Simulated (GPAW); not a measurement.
# Ti K-edge XANES of NaTiS2 (P-3m1), part 2 of 3

Aim: the near-edge shape at the Ti K edge of NaTiS2 (P-3m1), and what the core hole does to it.

GPAW 26.7.0; X-ray absorption from dipole matrix elements to empty bands, plane-wave PAW LDA.

So far. Step 2 (Ground state of the crystal): The mesh shows no gap, so the system is treated as a metal and the core electron is put at the Fermi level (neutral cell). Step 3 (Spectrum without a core hole, Ti atom 1): Main maxima below 30 eV (height): 2.1 eV (0.12), 8.3 eV (2.01), 16.9 eV (1.26), 22.2 eV (1.42) and 27.9 eV (1.27). A K edge sees empty p states.

### 5. Spectrum with XCH, Ti atom 1

The holes are 6.7 Å apart. In GPAW the data set carries the hole's charge, so charge=0 means a charged cell and charge=-1 a neutral one. The excited electron is kept in the cell, where it fills the lowest empty states and screens the hole. After the field has converged, empty bands are computed with the density fixed and the dipole matrix elements are summed.

The input, xas.py:

```python
import numpy as np
from ase import Atoms
from ase.parallel import parprint, paropen
from gpaw import GPAW, PW, FermiDirac, Mixer, MixerDif, setup_paths
from gpaw.test import gen
setup_paths.insert(0, '.')
gen('Ti', name='fch1s', xcname='LDA', corehole=(1, 0, 1), write_xml=True)
from gpaw.mpi import world
world.barrier()

atoms = Atoms('Ti4S8Na4',
    cell=[[0, 0, 6.72081712],
     [7.11476435, 0, 0],
     [-3.55738217, 6.16156667, 0]],
    scaled_positions=[[0, 0, 0],
     [0, 0, 0.5],
     [0, 0.5, 0],
     [0, 0.5, 0.5],
     [0.21105754, 0.16666667, 0.33333333],
     [0.21105754, 0.16666667, 0.83333333],
     [0.21105754, 0.66666667, 0.33333333],
     [0.21105754, 0.66666667, 0.83333333],
     [0.78894246, 0.33333333, 0.16666667],
     [0.78894246, 0.33333333, 0.66666667],
     [0.78894246, 0.83333333, 0.16666667],
     [0.78894246, 0.83333333, 0.66666667],
     [0.5, 0, 0],
     [0.5, 0, 0.5],
     [0.5, 0.5, 0],
     [0.5, 0.5, 0.5]],
    pbc=True)
atoms.calc = calc = GPAW(legacy_gpaw=True, mode=PW(500), xc='LDA', setups={0: 'fch1s'},
    kpts={'size': (4, 4, 4), 'gamma': True}, occupations=FermiDirac(0.1),
    charge=-1, mixer=Mixer(0.1, 5, 50), maxiter=150,
    convergence={'density': 0.0001}, txt='scf.txt')
energy = atoms.get_potential_energy() + calc.get_reference_energy()
ef = calc.get_fermi_level()
out = dict(energy=energy, fermi=ef, forces=atoms.get_forces().tolist())
parprint(f'all-electron energy {energy:.4f} eV, Fermi level {ef:.4f} eV')
ev = np.array([[calc.get_eigenvalues(k, s) for k in range(len(calc.get_ibz_k_points()))] for s in range(calc.get_number_of_spins())])
out['homo'], out['lumo'], out['counts'] = ev[ev < ef].max(), ev[ev > ef].min(), sorted(set((ev < ef).sum((0, 2)).tolist()))
out['filled'] = (ev[:, 0] < ef).sum(1).tolist()

from ase.units import Ha
from gpaw.xas import dipole_matrix_elements
nb = int(calc.get_number_of_electrons() / 2) + 198
top, nb = nb, nb + 8 + nb // 12
nscf = calc.fixed_density(kpts={'size': (4, 4, 4), 'gamma': True}, nbands=nb,
    convergence={'bands': top, 'eigenstates': 1e-5}, maxiter=60, txt='nscf.txt')
cell = atoms.cell.array
ops = [cell.T @ U.T @ np.linalg.inv(cell.T) for U in nscf.wfs.kd.symmetry.op_scc]
E = np.arange(-6, 34, 0.1)
fwhm = np.interp(E, [4, 25], [0.94, 3.5])
Y, X, zero, highest = 0, 0, 1e9, 1e9
for spin in range(nscf.get_number_of_spins()):
    wfs = nscf.wfs
    A = dipole_matrix_elements(wfs.setups[0])
    eps = np.zeros((wfs.kd.nibzkpts, nb))
    d = np.zeros((3, A.shape[1], wfs.kd.nibzkpts, nb), complex)
    for kpt in wfs.kpt_u:
        if kpt.s == spin and 0 in kpt.P_ani:
            eps[kpt.k] = kpt.eps_n * Ha
            d[:, :, kpt.k] = (kpt.weight * wfs.nspins / 2) ** 0.5 * np.inner(A, kpt.P_ani[0])
    world.sum(eps)
    world.sum(d)
    T = np.einsum('amkn,bmkn->abkn', d, d.conj()).real
    T = sum(np.einsum('ai,ijkn,bj->abkn', R, T, R) for R in ops) / len(ops)
    empty = eps > ef
    zero, highest = min(zero, eps[empty].min()), min(highest, eps[:, top - 1].min())
    lines = [(eps, T, empty)] if spin == 0 else lines + [(eps, T, empty)]
for eps, T, empty in lines:
    f = np.einsum('aakn->akn', T).reshape(3, -1)
    x = eps.ravel() - zero
    w = np.interp(x, E, fwhm) / 2.35482
    g = np.exp(-0.5 * ((E[:, None] - x) / w) ** 2) / (w * (2 * np.pi) ** 0.5)
    Y = Y + (f * empty.ravel()) @ g.T
    X = X + (f * ~empty.ravel()) @ g.T
out.update(E=E.round(2).tolist(), xas=Y.tolist(), xes=X.tolist(), zero=zero, valid=highest - zero, nk=len(eps), nb=nb)
for i in range(0, len(E), 10):
    parprint(f'{E[i]:7.2f}', *(f'{v:10.3e}' for v in Y[:, i]))
import json
with paropen('out.json', 'w') as f:
    json.dump(out, f)
```

Run with:

```console
> OMP_NUM_THREADS=1 mpirun -n 4 gpaw python xas.py
```

Numbers of over 12 decimals in the logs are rounded to 6 here.

The program printed:

```text
Input parameters:
  charge: -1
  convergence: {density: 0.0001}
  kpts: {gamma: True,
         size: (4, 4, 4)}
  maxiter: 150
  mixer: {backend: pulay,
          beta: 0.1,
          method: separate,
          nmaxold: 5,
          weight: 50}
  mode: {ecut: 500.0,
         name: pw}
  occupations: {fixmagmom: False,
                name: fermi-dirac,
                width: 0.1}
  setups: {0: fch1s}

Initialize ...

[... PAW data sets ...]

Reference energy: -191904.962620  # eV

Spin-paired calculation

[... convergence settings ...]
Symmetries present (total): 2
  [... symmetry matrices ...]

64 k-points: 4 x 4 x 4 Monkhorst-Pack grid + [1/8,1/8,1/8]
36 k-points in the irreducible part of the Brillouin zone
       k-points in crystal coordinates                weights
   0:     0.00000000    0.00000000    0.00000000          1/64
   1:     0.00000000    0.00000000    0.25000000          2/64
   2:     0.00000000    0.00000000    0.50000000          1/64
   3:     0.00000000    0.25000000   -0.25000000          2/64
   4:     0.00000000    0.25000000    0.00000000          2/64
   5:     0.00000000    0.25000000    0.25000000          2/64
   6:     0.00000000    0.25000000    0.50000000          2/64
   7:     0.00000000    0.50000000    0.00000000          1/64
   8:     0.00000000    0.50000000    0.25000000          2/64
   9:     0.00000000    0.50000000    0.50000000          1/64
          ...
  35:     0.50000000    0.50000000    0.50000000          1/64

Wave functions: Plane wave expansion
  Cutoff energy: 500.000 eV
  Number of coefficients (min, max): 7440, 7504
  Pulay-stress correction: 0.000000 eV/Ang^3 (de/decut=0.000000)
  Using FFTW library
  Wavefunction extrapolation:
    Improved wavefunction reuse through dual PAW basis

Occupation numbers: Fermi-Dirac:
  width: 0.1000  # eV

Eigensolver
   Davidson(niter=2)

Densities:
  Coarse grid: 35*40*40 grid
  Fine grid: 70*80*80 grid
  Total Charge: 0.000000

Density mixing:
  Method: separate
  Backend: pulay
  Linear mixing parameter: 0.1
  old densities: 5
  Width of damping distribution: 1.1
  Damping of long wavelength oscillations: 50

[... Hamiltonian set-up ...]
Number of atoms: 16
Number of atomic orbitals: 112
Number of bands in calculation: 79
Number of valence electrons: 125
Bands to converge: occupied

... initialized

Initializing position-dependent things.

Density initialized from atomic densities
Creating initial wave functions:
  79 bands from LCAO basis set

              S        S

                S        S
         Na       Na
           S       S
           Na       Na
             S       S
         Ti       Ti

           Ti       Ti

Atomic positions and initial magnetic moments

Positions:
   0 Ti     0.000000    0.000000    0.000000    ( 0.0000,  0.0000,  0.0000)
   1 Ti    -1.778691    3.080783    0.000000    ( 0.0000,  0.0000,  0.0000)
   2 Ti     3.557382    0.000000    0.000000    ( 0.0000,  0.0000,  0.0000)
   3 Ti     1.778691    3.080783    0.000000    ( 0.0000,  0.0000,  0.0000)
   4 S      0.000000    2.053856    1.418479    ( 0.0000,  0.0000,  0.0000)
   5 S     -1.778691    5.134639    1.418479    ( 0.0000,  0.0000,  0.0000)
   6 S      3.557382    2.053856    1.418479    ( 0.0000,  0.0000,  0.0000)
[...]
13 Na    -1.778691    3.080783    3.360409    ( 0.0000,  0.0000,  0.0000)
  14 Na     3.557382    0.000000    3.360409    ( 0.0000,  0.0000,  0.0000)
  15 Na     1.778691    3.080783    3.360409    ( 0.0000,  0.0000,  0.0000)

Unit cell:
           periodic     x           y           z      points  spacing
  1. axis:    yes    0.000000    0.000000    6.720817    35     0.1920
  2. axis:    yes    7.114764    0.000000    0.000000    40     0.1540
  3. axis:    yes   -3.557382    6.161567    0.000000    40     0.1540

  Lengths:   6.720817   7.114764   7.114764
  Angles:  120.000000  90.000000  90.000000

Effective grid spacing dv^(1/3) = 0.1739

iter:   1  -140.664189
iter:   2  -114.798572   -0.54  -1.07
iter:   3  -108.765325   -1.42  -1.26
iter:   4  -108.415937   -2.03  -1.37
iter:   5  -112.155255   -1.02  -1.39
iter:   6  -109.255761   -0.79  -1.39
iter:   7  -110.813146   -1.42  -1.44
iter:   8  -107.906851   -1.79  -1.45
iter:   9  -107.615782   -2.41  -1.81
iter:  10  -107.690382   -2.60  -1.92
iter:  11  -107.589731   -2.92  -2.04
iter:  12  -107.555895   -3.57  -2.16
iter:  13  -107.550498c  -3.23  -2.45
iter:  14  -107.542813c  -3.87  -2.55
iter:  15  -107.542657c  -4.76  -2.90
iter:  16  -107.542196c  -5.15  -2.97
iter:  17  -107.541648c  -4.95  -3.08
iter:  18  -107.541363c  -5.17  -3.25
iter:  19  -107.541373c  -6.19  -3.39
iter:  20  -107.541439c  -5.60  -3.44
iter:  21  -107.541369c  -6.46  -3.83
iter:  22  -107.541342c  -6.80  -4.01c
iter:  23  -107.541330c  -7.23  -4.10c
iter:  24  -107.541338c  -7.67c -4.30c

Converged after 24 iterations.

Dipole moment: (-0.000000, -0.000000, 0.000000) |e|*Ang

Energy contributions relative to reference atoms: (reference = -191904.962620)

Kinetic:        +85.684501
Potential:      -90.809477
External:        +0.000000
XC:            -101.870483
Entropy (-ST):   -0.378324
Local:           -0.356718
SIC:             +0.000000
--------------------------
Free energy:   -107.730501
Extrapolated:  -107.541338

Showing only first 2 kpts
 Kpt  Band  Eigenvalues  Occupancy
  0    60      5.14728    1.98665
  0    61      5.15588    1.98546
  0    62      5.15590    1.98546
  0    63      5.61815    1.14612

  1    60      5.22083    1.97235
  1    61      5.51683    1.57419
  1    62      5.58175    1.31776
[...]
Fermi level: 5.64758

No gap
No difference between direct/indirect transitions

Forces in eV/Ang:
  0 Ti    0.00000    0.00000    0.00000
  1 Ti    0.00000    0.00000    0.00000
  2 Ti    0.00000    0.00000    0.00000
  3 Ti    0.00000    0.00000    0.00000
  4 S    -0.00001   -0.15788   -0.45343
  5 S    -0.13693    0.07870   -0.45351
  6 S     0.00001    0.00023   -0.33549
[...]
13 Na    0.00000    0.00000    0.00000
 14 Na    0.00000    0.00000    0.00000
 15 Na    0.00000    0.00000    0.00000
Scalar-relativistic atomic LDA calculation for Ti (Titanium, Z=22)
Core hole in 1s state (1s occupation: 1.0)
600 radial gridpoints.
|------------------------------------------------|
|------------------------------------------------|
[... the atom generator's iteration count ...]

Energy contributions:
-------------------------
Kinetic:     +672.671614
XC:           -34.028348
Potential:  -1307.172598
-------------------------
Total:       -668.529332

state      eigenvalue         ekin         rmax
-----------------------------------------------
1s^1.0 :  -187.828620   240.500426        0.045
2s^2.0 :   -22.002726    43.832967        0.262
2p^6.0 :   -18.989232    43.629197        0.209
3s^2.0 :    -2.983269     9.467322        0.829
3p^6.0 :    -2.108060     8.391345        0.840
3d^2.0 :    -0.666650     5.344221        0.850
4s^2.0 :    -0.460559     1.379460        2.509
4p^0.0 :    -0.300118     0.992184        2.957
-----------------------------------------------
(units: Bohr and Hartree)

Generating PAW setup
Kinetic energy of the core from tauc = 593.006444694578
Cutoffs:
rc(s)=2.400
rc(p)=2.000
rc(d)=2.000
rc(vbar)=1.800
rc(comp)=2.300
rc(nct)=2.400

Kinetic energy of the core states: 589.941539
Charge: 1.0
Core electrons: 9.0
Valence electrons: 12.0
Pseudo-core charge: 0.000000
Shape function alpha=1.890
Pseudo-electron charge 5.350237
state    eigenvalue         norm
--------------------------------
3s(2) :    -2.983269     0.223229
4s(2) :    -0.460559     1.020774
3p(6) :    -2.108060     0.336604
4p(0) :    -0.300118     0.967107
3d(2) :    -0.666650     0.421304
*d    :     0.333350
--------------------------------

Diagonalizing with gridspacing h=0.050

state   all-electron     PAW
-------------------------------
3s:      -2.983269    -2.983558
3p:      -2.108060    -2.108705
3d:      -0.666650    -0.667242
*f:                   -0.026873
-------------------------------
all-electron energy -192012.5040 eV, Fermi level 5.6476 eV
[...]
31.00  4.271e-07  4.271e-07  3.700e-07
  32.00  3.718e-07  3.718e-07  3.569e-07
  33.00  3.569e-07  3.569e-07  3.784e-07
```

Run time: 12 min. Hardware: 4 MPI ranks of Arm Neoverse V2, shared host; peak memory 1 GiB.

The Ti K spectrum, Ti atom 1, excited-electron core hole (neutral cell) (energy from the lowest empty level; intensity scaled to a mean of 1 over the first 20 eV; polarised curves are means over the symmetry-equivalent atoms):

```csv
E (eV),isotropic,ε ⊥ c,ε ∥ c
-2.00,0.00,0.00,0.00
-1.25,0.00,0.00,0.00
-0.50,0.00,0.00,0.00
0.25,0.06,0.09,0.01
1.00,0.13,0.17,0.04
1.75,0.09,0.09,0.10
2.50,0.05,0.07,0.02
3.25,0.08,0.11,0.02
4.00,0.46,0.61,0.17
4.75,0.83,0.86,0.78
5.50,0.93,0.63,1.53
6.25,0.98,0.77,1.38
7.00,1.23,1.35,0.98
7.75,1.83,2.16,1.15
8.50,2.00,2.24,1.52
9.25,1.59,1.63,1.52
10.00,1.30,1.21,1.48
10.75,1.15,1.04,1.36
11.50,1.11,1.02,1.30
12.25,1.12,1.04,1.28
13.00,1.09,1.05,1.17
13.75,1.08,1.06,1.12
14.50,1.13,1.14,1.11
15.25,1.21,1.27,1.07
16.00,1.25,1.34,1.07
16.75,1.27,1.28,1.24
17.50,1.26,1.16,1.46
18.25,1.22,1.08,1.51
19.00,1.18,1.10,1.35
19.75,1.20,1.22,1.17
20.50,1.28,1.36,1.12
21.25,1.37,1.45,1.21
22.00,1.41,1.44,1.36
22.75,1.39,1.35,1.47
23.50,1.32,1.24,1.48
24.25,1.23,1.15,1.40
25.00,1.18,1.12,1.28
25.75,1.16,1.16,1.17
26.50,1.18,1.22,1.10
27.25,1.20,1.28,1.05
28.00,1.20,1.30,1.02
28.75,1.16,1.26,0.97
29.50,1.09,1.17,0.92
30.25,0.99,1.06,0.86
31.00,0.89,0.93,0.81
31.75,0.82,0.84,0.78
```

Main maxima below 30 eV (height): 0.9 eV (0.13), 8.3 eV (2.03), 16.9 eV (1.27), 22.1 eV (1.41) and 27.6 eV (1.21). 

The total-energy difference is 4970.54 eV. One term is added: -22.68 eV, since the hole is spin-paired here and a spin-polarised one costs that much less in the free atom (computed apart). The photon energy is then 4947.86 eV. The tabulated edge of the element is 4966 eV. The functional leaves an error in such absolute values: in the free atom LDA prices this hole 13.2 eV below PBE (computed apart), and PBE is itself good to a few eV.

### 6. Supercell without a hole, the energy reference

The cell and mesh change for the next run, so it gets a reference energy of its own.

The input, scf.py:

```python
import numpy as np
from ase import Atoms
from ase.parallel import parprint, paropen
from gpaw import GPAW, PW, FermiDirac, Mixer, MixerDif, setup_paths
from gpaw.test import gen
setup_paths.insert(0, '.')
gen('Ti', name='nch1s', xcname='LDA', corehole=(1, 0, 0), write_xml=True)
from gpaw.mpi import world
world.barrier()

atoms = Atoms('Ti2S4Na2',
    cell=[[3.55738217, 0, 0],
     [-1.77869109, 3.08078333, 0],
     [0, 0, 13.44163425]],
    scaled_positions=[[0, 0, 0],
     [0, 0, 0.5],
     [0.33333333, 0.66666667, 0.10552877],
     [0.33333333, 0.66666667, 0.60552877],
     [0.66666667, 0.33333333, 0.39447123],
     [0.66666667, 0.33333333, 0.89447123],
     [0, 0, 0.25],
     [0, 0, 0.75]],
    pbc=True)
atoms.calc = calc = GPAW(legacy_gpaw=True, mode=PW(500), xc='LDA', setups={0: 'nch1s'},
    kpts={'size': (8, 8, 2), 'gamma': True}, occupations=FermiDirac(0.1),
    charge=0, mixer=Mixer(0.1, 5, 50), maxiter=150,
    convergence={'density': 0.0001}, txt='scf.txt')
energy = atoms.get_potential_energy() + calc.get_reference_energy()
ef = calc.get_fermi_level()
out = dict(energy=energy, fermi=ef, forces=atoms.get_forces().tolist())
parprint(f'all-electron energy {energy:.4f} eV, Fermi level {ef:.4f} eV')
ev = np.array([[calc.get_eigenvalues(k, s) for k in range(len(calc.get_ibz_k_points()))] for s in range(calc.get_number_of_spins())])
out['homo'], out['lumo'], out['counts'] = ev[ev < ef].max(), ev[ev > ef].min(), sorted(set((ev < ef).sum((0, 2)).tolist()))
out['filled'] = (ev[:, 0] < ef).sum(1).tolist()
import json
with paropen('out.json', 'w') as f:
    json.dump(out, f)
```

Run with:

```console
> OMP_NUM_THREADS=1 mpirun -n 4 gpaw python scf.py
```

The program printed:

```text
Input parameters:
  convergence: {density: 0.0001}
  kpts: {gamma: True,
         size: (8, 8, 2)}
  maxiter: 150
  mixer: {backend: pulay,
          beta: 0.1,
          method: separate,
          nmaxold: 5,
          weight: 50}
  mode: {ecut: 500.0,
         name: pw}
  occupations: {fixmagmom: False,
                name: fermi-dirac,
                width: 0.1}
  setups: {0: nch1s}

Initialize ...

[...]
4s(2) :    -0.168799     0.990650
3p(6) :    -1.425558     0.436626
4p(0) :    -0.056429     0.981035
3d(2) :    -0.164024     0.588737
*d    :     0.835976
--------------------------------

Diagonalizing with gridspacing h=0.050

state   all-electron     PAW
-------------------------------
3s:      -2.287902    -2.288205
3p:      -1.425558    -1.426242
3d:      -0.164024    -0.164519
*f:                    0.065395
-------------------------------
all-electron energy -98491.5225 eV, Fermi level 5.7937 eV
[key lines of the parts left out:]
Converged after 17 iterations.
Dipole moment: (0.000000, -0.000000, -0.000000) |e|*Ang
Free energy:    -47.957893
Fermi level: 5.79371
```

Elapsed: 49 s, on 4 MPI ranks; peak memory 0.3 GiB.

### 7. Spectrum with XCH, Ti atom 1

A smaller cell brings the holes closer; here they are 3.6 Å apart.

Changed against the first core-hole run: supercell atoms from 16 to 8; the field's mesh follows (4×4×4 to 8×8×2).

Changes to xas.py since step 5:

```diff
@@ -10,25 +10,17 @@
 
-atoms = Atoms('Ti4S8Na4',
-    cell=[[0, 0, 6.72081712],
-     [7.11476435, 0, 0],
-     [-3.55738217, 6.16156667, 0]],
+atoms = Atoms('Ti2S4Na2',
+    cell=[[3.55738217, 0, 0],
+     [-1.77869109, 3.08078333, 0],
+     [0, 0, 13.44163425]],
     scaled_positions=[[0, 0, 0],
      [0, 0, 0.5],
-     [0, 0.5, 0],
-     [0, 0.5, 0.5],
-     [0.21105754, 0.16666667, 0.33333333],
-     [0.21105754, 0.16666667, 0.83333333],
-     [0.21105754, 0.66666667, 0.33333333],
-     [0.21105754, 0.66666667, 0.83333333],
-     [0.78894246, 0.33333333, 0.16666667],
-     [0.78894246, 0.33333333, 0.66666667],
-     [0.78894246, 0.83333333, 0.16666667],
-     [0.78894246, 0.83333333, 0.66666667],
-     [0.5, 0, 0],
-     [0.5, 0, 0.5],
-     [0.5, 0.5, 0],
-     [0.5, 0.5, 0.5]],
+     [0.33333333, 0.66666667, 0.10552877],
+     [0.33333333, 0.66666667, 0.60552877],
+     [0.66666667, 0.33333333, 0.39447123],
+     [0.66666667, 0.33333333, 0.89447123],
+     [0, 0, 0.25],
+     [0, 0, 0.75]],
     pbc=True)
 atoms.calc = calc = GPAW(legacy_gpaw=True, mode=PW(500), xc='LDA', setups={0: 'fch1s'},
-    kpts={'size': (4, 4, 4), 'gamma': True}, occupations=FermiDirac(0.1),
+    kpts={'size': (8, 8, 2), 'gamma': True}, occupations=FermiDirac(0.1),
     charge=-1, mixer=Mixer(0.1, 5, 50), maxiter=150,
@@ -45,5 +37,5 @@
 from gpaw.xas import dipole_matrix_elements
-nb = int(calc.get_number_of_electrons() / 2) + 198
+nb = int(calc.get_number_of_electrons() / 2) + 101
 top, nb = nb, nb + 8 + nb // 12
-nscf = calc.fixed_density(kpts={'size': (4, 4, 4), 'gamma': True}, nbands=nb,
+nscf = calc.fixed_density(kpts={'size': (8, 8, 2), 'gamma': True}, nbands=nb,
     convergence={'bands': top, 'eigenstates': 1e-5}, maxiter=60, txt='nscf.txt')
```

Run with:

```console
> OMP_NUM_THREADS=1 mpirun -n 4 gpaw python xas.py
```

The program printed:

```text
Input parameters:
  charge: -1
  convergence: {density: 0.0001}
  kpts: {gamma: True,
         size: (8, 8, 2)}
  maxiter: 150
  mixer: {backend: pulay,
          beta: 0.1,
          method: separate,
          nmaxold: 5,
          weight: 50}
  mode: {ecut: 500.0,
         name: pw}
  occupations: {fixmagmom: False,
                name: fermi-dirac,
                width: 0.1}
  setups: {0: fch1s}

Initialize ...

[...]
*d    :     0.333350
--------------------------------

Diagonalizing with gridspacing h=0.050

state   all-electron     PAW
-------------------------------
3s:      -2.983269    -2.983558
3p:      -2.108060    -2.108705
3d:      -0.666650    -0.667242
*f:                   -0.026873
-------------------------------
all-electron energy -93520.9192 eV, Fermi level 5.5484 eV
[...]
32.00  3.796e-07  3.796e-07  3.525e-07
  33.00  3.564e-07  3.564e-07  3.768e-07
[key lines of the parts left out:]
Converged after 36 iterations.
Dipole moment: (0.000000, -0.000000, -0.000000) |e|*Ang
Free energy:    -59.713258
Fermi level: 5.54838
```

Elapsed: 3.8 min, on 4 MPI ranks; peak memory 0.59 GiB; 15 min of CPU time.

These settings depart from the first run's and aren't meant as converged.

The scaled spectrum changes by 3 % r.m.s. The highest intensity below 24 eV goes from 8.3 eV (2.03) to 8.4 eV (2.09).

```csv
E (eV),first run,this run
-2.0,0.00,0.00
-0.5,0.00,0.03
1.0,0.13,0.08
2.5,0.05,0.04
4.0,0.46,0.40
5.5,0.93,0.88
7.0,1.23,1.19
8.5,2.00,2.09
10.0,1.30,1.35
11.5,1.11,1.09
13.0,1.09,1.11
14.5,1.13,1.13
16.0,1.25,1.26
17.5,1.26,1.28
19.0,1.18,1.19
20.5,1.28,1.27
22.0,1.41,1.38
23.5,1.32,1.30
25.0,1.18,1.17
26.5,1.18,1.19
28.0,1.20,1.22
29.5,1.09,1.11
31.0,0.89,0.91
```

[end of part 2 of 3]

[Banner, clock and machine lines of the logs are left out without a mark of their own.]

[Logs are printed without paths, hosts, clocks, repeated set-up lines and the standing remarks that a program may print on its own settings, such as how far it seeks lower states.]

[Hosts, paths, dates, database ids (printed as entryN), source tags and the programs' standing remarks are cut or masked in the printed files.]

[Lists of maxima count a maximum above −3 eV only where it reaches 4 % of the highest in the window and stands out from its surroundings by 2 % of it (1.5 % where it reaches 55 %); shoulders and weaker maxima are passed over, and of the rest the first, up to two pre-edge ones and the few strongest are named.]
